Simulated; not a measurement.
**Bands by layer and vacuum level of bilayer CuTe**

Wanted: the bands by layer, the work function or ionisation potential, and valence spectra of bilayer CuTe.

Calculated with an electronic-structure code; DFT, PBEsol, plane-wave PAW, default files, scalar-relativistic, in the first sound run; inputs show where later runs differ.

**1. The starting structure**

It takes space group Pmmn (No. 59, orthorhombic). Conventional cell: a = 3.155 Å, b = 4.092 Å, c = 6.956 Å, α = 90.00°, β = 90.00°, γ = 90.00°. Nearest to Te lie 4 Cu at 2.60 to 2.76 Å and 2 Te at 3.15 Å. Cu has 4 Te at 2.60 to 2.76 Å and 4 Cu at 2.67 Å nearest. Farther neighbours and most contacts between anions are not listed.

**2. The crystal that the slab is cut from**

The crystal itself, as given and without relaxation, is the reference for what the surface changes.

input.yaml reads:

```yaml
crystal:
  lattice:
    - [3.155, 0.0, 0.0]
    - [0.0, 4.092, 0.0]
    - [0.0, 0.0, 6.956]
  atoms:
    - { symbol: Te, position: [0.5, 0.5, 0.7787] }
    - { symbol: Te, position: [0.0, 0.0, 0.2213] }
    - { symbol: Cu, position: [0.5, 0.0, 0.5473] }
    - { symbol: Cu, position: [0.0, 0.5, 0.4527] }
kpoints:
  mp_grid: { grid: [8, 6, 4] }
scf:
  occupations: { method: fermi_dirac, width: 0.02 }
  n_extra_bands: 4
hamiltonian:
  xc: pbesol
  pseudopotentials: { kind: paw }
output:
  forces: true
  stress: true
```

Launch:

```sh
$ dft run input.yaml --threads 8 --pin off --max-ram 20480MiB --backend cpu --events-out ev --progress --plain --runs-dir out
```

Numbers of over 12 decimals in the logs are rounded to 6 here.

The program printed:

```text
scf.n_extra_bands = 4 over 35 filled bands (N_el = 70.0): the run solves 39 bands
Engine: dft, aarch64-unknown-linux-gnu
Pseudopotentials: kind: paw
Pseudopotential: Te, paw, valence charge 16, recommended cutoff 420 eV (normal), Te.paw
Pseudopotential: Cu, paw, valence charge 19, recommended cutoff 420 eV (normal), Cu.paw
Functional definition: PBEsol
  exchange = pbesol_x
  correlation = pbesol_c
Crystal: 4 atoms, lattice volume = 89.804 Å³
Basis set: ecut = 420 eV, 1773 PW (Γ), exchange–correlation on 48×60×96 points (8 copies of the dense FFT grid, shifted against one another)
Bands: 39, of which v1, the nominal top of the filled ones, is band 35 counted from 1 (34 counted from 0)
Symmetry: 8 space group operations
Space group: Pmmn (ITA 59), of the structure as read, at distance tolerance 4.5e-5 Å
k-points: 60 of 192
Non-local potential: Te, projectors of the file, l = 0: 2, l = 1: 2, l = 2: 2, l = 3: 2
Non-local potential: Cu, projectors of the file, l = 0: 3, l = 1: 2, l = 2: 3, l = 3: 1
PAW form: soft (Blöchl's): semilocal exchange-correlation on the pseudo side does not see the compensation charge
PAW frozen core: Te, regenerated for the run's functional, and the local potential with it (the file was generated under x = pbe(κ = 0.804, μ = 0.219515), c = pbe(β = 0.066725))
PAW frozen core: Cu, regenerated for the run's functional, and the local potential with it (the file was generated under x = pbe(κ = 0.804, μ = 0.219515), c = pbe(β = 0.066725))
PAW one-centre angular grid: Te, 590 points (default); XC on 64 Gauss nodes
PAW one-centre angular grid: Cu, 590 points (default); XC on 64 Gauss nodes
Initial density: superposition of atomic densities (neutral atoms: chi_scale 0, normalization atom), corrected by the library's trained network
Initial wavefunctions: pseudopotential atomic-orbital guess
Functional: x = pbesol(κ = 0.804, μ = 0.123457), c = pbesol(β = 0.046)
SCF iter   1: F=—  HF=-26980.791598 eV  |F-HF|=—  |Δ(HF+E_count)|=         —  Δρ=1.16e-2  dr2=7.90e-2  ethr=1.77e-3  ⟨swp⟩=6.9  Hψ=9195  notcnv=0
preconditioner: auto → LDOS  [metal: Δε(μ)=0.045 eV  Ē_g=6.901 eV  σ=0.020 eV  W_gap=0.49  n_scr=24 (ndim 8)  ℏωp=22.8 eV  f_vac=0.072  D(μ)=1.87/eV (n_scr^D=10)  β→1.0]
SCF iter   2: F=—  HF=-26980.816446 eV  |F-HF|=—  |Δ(HF+E_count)|=   2.48e-2  Δρ=1.53e-2  dr2=1.21e-1  ethr=1.13e-4  ⟨swp⟩=2.9  Hψ=5252  notcnv=0  defer=20
SCF iter   3: F=—  HF=-26980.781876 eV  |F-HF|=—  |Δ(HF+E_count)|=   3.46e-2  Δρ=6.13e-3  dr2=1.99e-2  ethr=1.13e-4  ⟨swp⟩=3.0  Hψ=4794  notcnv=0  defer=20
SCF iter   4: F=—  HF=-26980.777202 eV  |F-HF|=—  |Δ(HF+E_count)|=   4.67e-3  Δρ=1.90e-3  dr2=1.98e-3  ethr=2.85e-5  ⟨swp⟩=2.0  Hψ=3750  notcnv=0  defer=20
SCF iter   5: F=—  HF=-26980.776784 eV  |F-HF|=—  |Δ(HF+E_count)|=   4.18e-4  Δρ=3.26e-4  dr2=6.61e-5  ethr=2.83e-6  ⟨swp⟩=2.0  Hψ=3127  notcnv=0  defer=20
SCF iter   6: F=—  HF=-26980.776785 eV  |F-HF|=—  |Δ(HF+E_count)|=   6.26e-7  Δρ=6.26e-5  dr2=3.44e-6  ethr=9.44e-8  ⟨swp⟩=2.0  Hψ=3231  notcnv=0  defer=20
SCF iter   7: F=-26980.776785 eV  HF=-26980.776785 eV  |F-HF|=2.30e-8  |Δ(HF+E_count)|=   1.63e-7  Δρ=8.21e-6  dr2=9.01e-8  ethr=1.43e-10  ⟨swp⟩=3.9  Hψ=10316  notcnv=0
SCF 1 converged in 7 iterations: F = -26980.776785 eV  dr2 = 9.01e-8
  greatest PAW one-centre occupation: 1.000 electrons in one spin orbital (limit 2), on the Cu atom at site 3 (counted from 0), in its partial waves of l = 0
SCF converged after 7 iterations
Free energy (F): -26980.776785 eV
Harris-Foulkes:  -26980.776785 eV  (|F-HF|=2.30e-8)
Internal energy: -26980.774313 eV  (E = F + TS)
E sigma→0 (E₀):  -26980.775549 eV
Entropy (-TS):   -0.002471 eV (-0.618 meV/atom)
Fermi energy:    10.878828 eV
--- Per-component energies (eV) ---
  E_band       = -1396.084118
  E_kinetic    = 961.863026
  E_local      = -15236.640836  (includes V_loc(G=0)·N_el)
  E_nonlocal   = 178.263345
  E_hartree    = 7407.333987
  E_xc         = -423.330227
  E_vxc        = -437.179660  (∫ρ·V_xc dr)
  E_paw        = -12431.717294  (= ΣΔE_a)
  E_vpaw       = -1677.041900  (= ΣTr[D̂ρ^β])
  E_aug_tail   = 0.000170  (compensation charges beyond the density's cutoff)
  E_ewald      = -7437.708518
  E_core_change = 1.162035  (= ΣΔE_core)
  E_smearing   = -0.002471  (= −TS)
  E_closure    = 0.000000  (closes the sum)
  Σ components = -26980.776785   (vs F -26980.776785, Δ=0.00e0)
--- Forces (eV/Å), atoms counted from 1 ---
  atom   1  Te    -0.00000000     0.00000000    -0.28924064
  atom   2  Te     0.00000000     0.00000000     0.28924064
  atom   3  Cu     0.00000000     0.00000000    -0.12130677
  atom   4  Cu    -0.00000000     0.00000000     0.12130677
  max |Σ_I F_I| component: 0.00e0 eV/Å
--- Stress (GPa, compression-positive) ---
       -2.913713       0.000000      -0.000000
        0.000000      -3.213525      -0.000000
       -0.000000      -0.000000      -2.202152
  P = ⅓ Tr σ = -2.7765 GPa (-27.765 kbar)
```

Run time: 2.9 s. Hardware: 8 threads of Arm Neoverse N1, shared host; peak memory 0.57 GiB.

Reading the cycles: dr2 is the Hartree energy of the density residual (eV), the measure of convergence; HF is the Harris–Foulkes estimate of the energy, which meets the free energy F at convergence.

This step gave:

* free energy: -26980.7768 eV
* energy at zero smearing: -26980.7755 eV
* smearing term TS: 0.002471 eV
* Fermi energy: 10.88 eV
* symmetry operations: 8
* pressure: -2.776 GPa

The largest force, 0.29 eV/Å, shows that the atoms would still move at this level, mesh and basis. At -2.8 GPa the cell is away from the equilibrium volume of this level: left free, it would shrink.

**3. Relaxation**

System of this step: CuTe. The cell holds 8 atoms: 4 Te and 4 Cu. Cell: a = 3.155 Å, b = 4.092 Å, c = 25.833 Å, α = 90.0°, β = 90.0°, γ = 90.0°. It derives from CuTe. How the cell was made: sheets cut from a layered crystal; 2 sheets. Regions: L1, 1 atom (1 Te); L2, 1 atom (1 Cu); L3, 1 atom (1 Cu); mid, 2 atoms (2 Te); rest, 3 atoms (2 Cu and 1 Te). Vacuum lies along c.

The cut or typed positions aren't at rest, and spectra shift with geometry, so the relaxation comes first. A dispersion term is on, which sets the spacing of the sheets.

input.yaml reads:

```yaml
crystal:
  lattice:
    - [3.155, 0.0, 0.0]
    - [0.0, 4.092, 0.0]
    - [0.0, 0.0, 25.8332744]
  atoms:
    - { symbol: Te, position: [0.5, 0.5, 0.709676757] }
    - { symbol: Cu, position: [0.5, 0.0, 0.647368806] }
    - { symbol: Cu, position: [0.0, 0.5, 0.621896325] }
    - { symbol: Te, position: [0.0, 0.0, 0.559588373] }
    - { symbol: Te, position: [0.5, 0.5, 0.440411627] }
    - { symbol: Cu, position: [0.5, 0.0, 0.378103675] }
    - { symbol: Cu, position: [0.0, 0.5, 0.352631194] }
    - { symbol: Te, position: [0.0, 0.0, 0.290323243] }
kpoints:
  mp_grid: { grid: [8, 6, 1] }
scf:
  occupations: { method: fermi_dirac, width: 0.02 }
  n_extra_bands: 8
hamiltonian:
  xc: pbesol
  pseudopotentials: { kind: paw }
  dispersion: d3bj
output:
  forces: true
  write_potential: true
  volumetric_format: []
relax:
  f_tol: 0.03
  max_steps: 45
```

The program printed:

```text
[...]
Crystal: 8 atoms, lattice volume = 333.514 Å³
Basis set: ecut = 420 eV, 6561 PW (Γ), exchange–correlation on 48×60×360 points (8 copies of the dense FFT grid, shifted against one another)
Bands: 78, of which v1, the nominal top of the filled ones, is band 70 counted from 1 (69 counted from 0)
Symmetry: 8 space group operations
[...]
k-points: 20 of 48
[...]
SCF iter   1: F=—  HF=-53964.346859 eV  |F-HF|=—  |Δ(HF+E_count)|=         —  Δρ=8.38e-3  dr2=1.82e-1  ethr=1.77e-3  ⟨swp⟩=8.2  Hψ=6700  notcnv=0  defer=1
[...]
SCF iter   7: F=-53964.311875 eV  HF=-53964.311877 eV  |F-HF|=1.27e-6  |Δ(HF+E_count)|=   1.67e-6  Δρ=3.19e-5  dr2=4.54e-6  ethr=1.61e-8  ⟨swp⟩=12.0  Hψ=15116  notcnv=0
SCF 1 converged in 7 iterations: F = -53964.311875 eV  dr2 = 4.54e-6
[...]
relax step   1: F+E_penalty+E_count = -53964.31187533 eV  Δ(F+E_penalty+E_count) = +0.000e0 eV  max|allowed force component| = 4.193e-1 eV/Å  Δτ_max = 0.0000 Å  (7 SCF iters, dr2 threshold 2.25e-5 eV, accepted)
[...]
iter 1 solved again at ethr=2.05e-4 eV; its pass at ethr=3.10e-3 eV (dr2=2.88e-1 eV) is discarded
[...]
SCF iter   7: F=-53964.411444 eV  HF=-53964.411450 eV  |F-HF|=5.76e-6  |Δ(HF+E_count)|=   2.98e-6  Δρ=4.16e-5  dr2=7.07e-6  ethr=7.85e-9  ⟨swp⟩=10.2  Hψ=13302  notcnv=0
SCF 2 converged in 7 iterations: F = -53964.411444 eV  dr2 = 7.07e-6
relax step   2: F+E_penalty+E_count = -53964.41144392 eV  Δ(F+E_penalty+E_count) = -9.957e-2 eV  max|allowed force component| = 1.533e-1 eV/Å  Δτ_max = 0.1928 Å  (7 SCF iters, dr2 threshold 1.10e-5 eV, accepted)
[...]
SCF iter   9: F=-53964.443154 eV  HF=-53964.443153 eV  |F-HF|=7.28e-7  |Δ(HF+E_count)|=   1.46e-6  Δρ=3.68e-6  dr2=2.98e-8  ethr=1.05e-9  ⟨swp⟩=10.7  Hψ=11534  notcnv=0
SCF 3 converged in 9 iterations: F = -53964.443154 eV  dr2 = 2.98e-8
[...]
relax step   3: F+E_penalty+E_count = -53964.44315383 eV  Δ(F+E_penalty+E_count) = -3.171e-2 eV  max|allowed force component| = 2.292e-1 eV/Å  Δτ_max = 0.1908 Å  (9 SCF iters, dr2 threshold 1.47e-6 eV, accepted)
[...]
relax step   4: F+E_penalty+E_count = -53964.45086208 eV  Δ(F+E_penalty+E_count) = -7.708e-3 eV  max|allowed force component| = 1.546e-2 eV/Å  Δτ_max = 0.0418 Å  (5 SCF iters, dr2 threshold 7.02e-6 eV, accepted)
[...]
SCF iter   4: F=-53964.450864 eV  HF=-53964.450864 eV  |F-HF|=1.47e-8  |Δ(HF+E_count)|=   1.01e-7  Δρ=3.89e-6  dr2=4.36e-8  ethr=7.14e-11  ⟨swp⟩=8.2  Hψ=11984  notcnv=0
SCF 5 converged in 4 iterations: F = -53964.450864 eV  dr2 = 4.36e-8
relax step   5: F+E_penalty+E_count = -53964.45086392 eV  Δ(F+E_penalty+E_count) = -1.841e-6 eV  max|allowed force component| = 1.542e-2 eV/Å  Δτ_max = 0.0000 Å  (4 SCF iters, accepted)
NSCF: frozen V_eff on 20 k-points
the band table was solved once a step of the walk had ended and its energy, with any forces and stress, was formed, with the checks that follow a solve (7717 applications of the Hamiltonian). They found nothing against the state; the energy, forces and stress were not computed again (output.eigenvalues in the input reference)
WARN: The input density's exchange-correlation potential varies sharply where the density is thin. Do not read a vacuum level from v_tot or v_xc, or from such a field of the output density. On a cell that repeats whose density bears no net charge and no dipole along the vacuum's axis use v_es (v_loc + v_h of the components); under efield.dipole_correction with no amplitude use v_es + v_field, which holds any external [...]
SCF converged after 4 iterations
Free energy (F): -53964.450864 eV
[...]
Internal energy: -53964.448575 eV  (E = F + TS)
E sigma→0 (E₀):  -53964.449719 eV
Entropy (-TS):   -0.002289 eV (-0.286 meV/atom)
Fermi energy:    3.750937 eV
[...]
--- Forces (eV/Å), atoms counted from 1 ---
  atom   1  Te    -0.00000000     0.00000000     0.00236458
  atom   2  Cu    -0.00000000    -0.00000000    -0.00693081
  atom   3  Cu    -0.00000000     0.00000000    -0.00244207
  atom   4  Te     0.00000000     0.00000000     0.01541796
  atom   5  Te    -0.00000000    -0.00000000    -0.01541796
  atom   6  Cu     0.00000000    -0.00000000     0.00244207
  atom   7  Cu     0.00000000     0.00000000     0.00693081
  atom   8  Te     0.00000000    -0.00000000    -0.00236458
  max |Σ_I F_I| component: 8.67e-19 eV/Å
--- Band table (eV; the first three rows and the last of 20) ---
  k-point 0: bands = [... 66 lower, 3.4189, 4.0646, 5.3953, 5.7490, 5.7809, 5.9700, 6.2292, 6.5885, ... 4 higher]
  k-point 1: bands = [... 66 lower, 3.0363, 3.1591, 5.6085, 5.9745, 6.3050, 6.6441, 6.7539, 7.0081, ... 4 higher]
  k-point 2: bands = [... 66 lower, 2.2557, 2.4447, 6.1029, 6.1105, 6.3467, 6.3819, 6.7431, 6.9232, ... 4 higher]
  k-point 19: bands = [... 66 lower, 2.0870, 2.0870, 2.1332, 2.1332, 2.3605, 2.3605, 6.2831, 6.2831, ... 4 higher]
--- Relaxed structure (5 steps of the walk, 5 accepted, 0 SCFs on fresh bases) ---
  F+E_penalty+E_count = -53964.45086392 eV   max|allowed force component| = 1.542e-2 eV/Å
  atoms:
    - { symbol: Te, position: [0.5, 0.500000, 0.696560] }
    - { symbol: Cu, position: [0.5, 0, 0.634799] }
    - { symbol: Cu, position: [0, 0.500000, 0.612561] }
    - { symbol: Te, position: [0, 0, 0.551178] }
    - { symbol: Te, position: [0.5, 0.500000, 0.448822] }
    - { symbol: Cu, position: [0.5, 0, 0.387439] }
    - { symbol: Cu, position: [0, 0.500000, 0.365201] }
    - { symbol: Te, position: [0, 0, 0.303440] }
```

The job ended after 34 s (8 threads; peak memory 1.5 GiB; 4.4 min of CPU time).

The steps of the relaxation:

```csv
step,energy less that of the first step (eV),largest force component (eV/Å)
1,0.0000,0.4193
2,-0.0996,0.1533
3,-0.1313,0.2292
4,-0.1390,0.0155
5,-0.1390,0.0154
```

Forces are held to the 8 operations that the run works with; a distortion that breaks them can't arise in this run.

The atoms that moved most (Å):

```
atom     dx     dy      dz  length
 Te1  0.000  0.000  -0.339   0.339
 Te8  0.000  0.000   0.339   0.339
 Cu7  0.000  0.000   0.325   0.325
 Cu2  0.000  0.000  -0.325   0.325
 Cu6  0.000  0.000   0.241   0.241
 Cu3  0.000  0.000  -0.241   0.241
 Te4  0.000  0.000  -0.217   0.217
 Te5  0.000  0.000   0.217   0.217
```

This step gave:

```yaml
free_energy: -53964.4509 eV
energy_at_zero_smearing: -53964.4497 eV
smearing_term_ts: 0.002289 eV
fermi_energy: 3.751 eV
work_function_upper_face: 4.592 eV
work_function_lower_face: 4.592 eV
```

The relaxation ends 17 meV an atom lower, with a largest force component of 0.015 eV/Å.

**4. Layer-resolved bands, DOS and potential**

The main run: bands along the zone's path, each state's share in the top and middle regions, the DOS and the planar potential.

input.yaml reads:

```yaml
crystal:
  lattice:
    - [3.155, 0.0, 0.0]
    - [0.0, 4.092, 0.0]
    - [0.0, 0.0, 25.8332744]
  atoms:
    - { symbol: Te, position: [0.5, 0.5, 0.6965598822] }
    - { symbol: Cu, position: [0.5, 0.0, 0.634798747] }
    - { symbol: Cu, position: [0.0, 0.5, 0.6125611431] }
    - { symbol: Te, position: [0.0, 0.0, 0.5511778202] }
    - { symbol: Te, position: [0.5, 0.5, 0.4488221798] }
    - { symbol: Cu, position: [0.5, 0.0, 0.3874388569] }
    - { symbol: Cu, position: [0.0, 0.5, 0.365201253] }
    - { symbol: Te, position: [0.0, 0.0, 0.3034401178] }
kpoints:
  mp_grid: { grid: [8, 6, 1] }
scf:
  occupations: { method: fermi_dirac, width: 0.02 }
  n_extra_bands: 11
hamiltonian:
  xc: pbesol
  pseudopotentials: { kind: paw }
output:
  forces: true
  write_potential: true
  volumetric_format: []
  dos:
    projected: true
    de: 0.05
    e_range: [-30, 12]
    method: { smearing: { sigma: 0.12, scheme: gaussian } }
  eigenstates:
    kpoints:
      - [0.5, 0.0, 0.0]
      - [0.46428571, 0.0, 0.0]
      - [0.42857143, 0.0, 0.0]
      - [0.39285714, 0.0, 0.0]
      - [0.35714286, 0.0, 0.0]
      - [0.32142857, 0.0, 0.0]
      # [... 40 more points ...]
      - [0.5, 0.1, 0.0]
      - [0.5, 0.05, 0.0]
    e_range: [-8.0, 6.0]
    unfold:
      supercell_matrix: [[1, 0, 0], [0, 1, 0], [0, 0, 1]]
      layers:
        axis: 3
        edges: [0.148601, 0.418131, 0.418231, 0.581769, 0.581869, 0.851399]
```

The program printed:

```text
[...]
Crystal: 8 atoms, lattice volume = 333.514 Å³
Basis set: ecut = 420 eV, 6561 PW (Γ), exchange–correlation on 48×60×360 points (8 copies of the dense FFT grid, shifted against one another)
Bands: 81, of which v1, the nominal top of the filled ones, is band 70 counted from 1 (69 counted from 0)
Symmetry: 8 space group operations
[...]
k-points: 20 of 48
[...]
SCF iter   1: F=—  HF=-53961.467130 eV  |F-HF|=—  |Δ(HF+E_count)|=         —  Δρ=7.54e-3  dr2=1.51e-1  ethr=1.77e-3  ⟨swp⟩=9.0  Hψ=7058  notcnv=0  defer=7
[...]
SCF iter   8: F=-53961.438286 eV  HF=-53961.438286 eV  |F-HF|=1.75e-7  |Δ(HF+E_count)|=   1.18e-6  Δρ=4.13e-6  dr2=4.26e-8  ethr=7.14e-11  ⟨swp⟩=19.1  Hψ=13171  notcnv=0
SCF 1 converged in 8 iterations: F = -53961.438286 eV  dr2 = 4.26e-8
[...]
WARN: The output density's exchange-correlation potential varies sharply where the density is thin. Do not read a vacuum level from v_tot or v_xc, or from such a field of the output density. On a cell that repeats whose density bears no net charge and no dipole along the vacuum's axis use v_es (v_loc + v_h of the components); under efield.dipole_correction with no amplitude use v_es + v_field, which holds any externa [...]
SCF converged after 8 iterations
Free energy (F): -53961.438286 eV
[...]
Internal energy: -53961.435997 eV  (E = F + TS)
E sigma→0 (E₀):  -53961.437142 eV
Entropy (-TS):   -0.002289 eV (-0.286 meV/atom)
Fermi energy:    3.750948 eV
[...]
--- Forces (eV/Å), atoms counted from 1 ---
  atom   1  Te     0.00000000    -0.00000000     0.11893247
  atom   2  Cu    -0.00000000     0.00000000     0.06089702
  atom   3  Cu     0.00000000    -0.00000000     0.04696425
  atom   4  Te     0.00000000     0.00000000     0.06035064
  atom   5  Te     0.00000000    -0.00000000    -0.06035064
  atom   6  Cu    -0.00000000     0.00000000    -0.04696425
  atom   7  Cu     0.00000000    -0.00000000    -0.06089702
  atom   8  Te     0.00000000     0.00000000    -0.11893247
  max |Σ_I F_I| component: 1.39e-17 eV/Å
--- Band table (eV; the first three rows and the last of 20) ---
  k-point 0: bands = [... 66 lower, 3.4189, 4.0646, 5.3954, 5.7490, 5.7810, 5.9700, 6.2292, 6.5886, ... 7 higher]
  k-point 1: bands = [... 66 lower, 3.0363, 3.1591, 5.6085, 5.9745, 6.3050, 6.6441, 6.7539, 7.0081, ... 7 higher]
  k-point 2: bands = [... 66 lower, 2.2557, 2.4447, 6.1029, 6.1105, 6.3467, 6.3819, 6.7431, 6.9232, ... 7 higher]
  k-point 19: bands = [... 66 lower, 2.0870, 2.0870, 2.1332, 2.1332, 2.3605, 2.3605, 6.2831, 6.2831, ... 7 higher]
```

It took 26 s on 8 threads; peak memory 1.7 GiB; 3.3 min of CPU time.

This step gave:

```yaml
free_energy: -53961.4383 eV
energy_at_zero_smearing: -53961.4371 eV
zero_of_energy: Fermi level
share_of_occupied_states_in_no_projected_shell: 0.0135 of the occupied states in the window
dos_at_the_fermi_level: 2.288 states/eV/cell
```

A(k,E), total over k along the path and E. Zero: Fermi level.

Values in eV⁻¹, 12 rows by 16 columns, each cell a mean:
```
 1.2  2.1  2.0  2.5  2.7  2.9  1.9  1.3  1.3  1.5  2.5  2.8  1.7  2.1  2.1  0.6
 1.8  2.5  2.8  2.0  2.9  4.0  3.4  3.9  2.6  1.6  2.5  3.5  3.8  3.8  2.4  1.8
 1.8  1.1  0.8  2.4  3.7  2.7  2.5  2.1  3.0  1.1  0.4  0.8  1.7  1.3  1.5  1.8
 1.9  1.4  1.0  2.0  1.3  0.6  0.4  0.3  0.6  1.6  0.3  0.3  0.3  0.3  0.4  1.4
 2.9  3.3  2.8  2.9  1.7  1.3  0.4  0.3  0.3  1.8  1.1  0.5  0.4  0.6  2.2  3.0
 2.9  2.5  4.6  3.2  2.1  2.2  2.1  1.3  1.2  1.8  4.0  3.9  3.4  4.9  4.9  3.4
 5.8  5.9  4.7  5.2  6.7  6.4  6.6  7.0  6.8  6.3  6.1  6.9  7.9  6.6  5.5  5.7
 7.6  7.6  8.8  9.3  8.8  9.1  9.0  9.5  9.8 10.0 10.1  9.8  9.4  8.9  8.2  7.7
 4.7  5.3  5.4  3.9  3.6  3.9  3.9  3.7  3.8  4.0  4.4  4.6  4.6  4.7  4.6  4.6
 1.8  3.3  1.9  1.7  1.6  1.7  2.2  1.7  1.5  2.2  3.2  3.2  1.7  1.5  1.4  1.3
 2.4  0.7  0.8  1.2  1.3  1.5  1.8  2.4  2.5  1.9  0.7  0.9  2.3  2.5  2.7  2.8
 0.3  0.2  0.2  0.2  0.4  0.3  0.3  0.3  0.3  0.2  0.2  0.2  0.2  0.2  0.3  0.3
```
Columns: k along the path (Å⁻¹) from 0 to 3.53; rows upwards: E (eV) from -7.7 to 4.59.

(Continued in part 2 of 3.)

[Logs are printed without paths, hosts, clocks, repeated set-up lines and the standing remarks that a program may print on its own settings, such as how far it seeks lower states.]

[Hosts, paths, dates, database ids (printed as entryN), source tags and the programs' standing remarks are cut or masked in the printed files.]

[Maps of the electrostatic potential energy from the program leave out the sawtooth potential of an applied field or a dipole correction, so their vacuum need not be flat; work functions include it.]
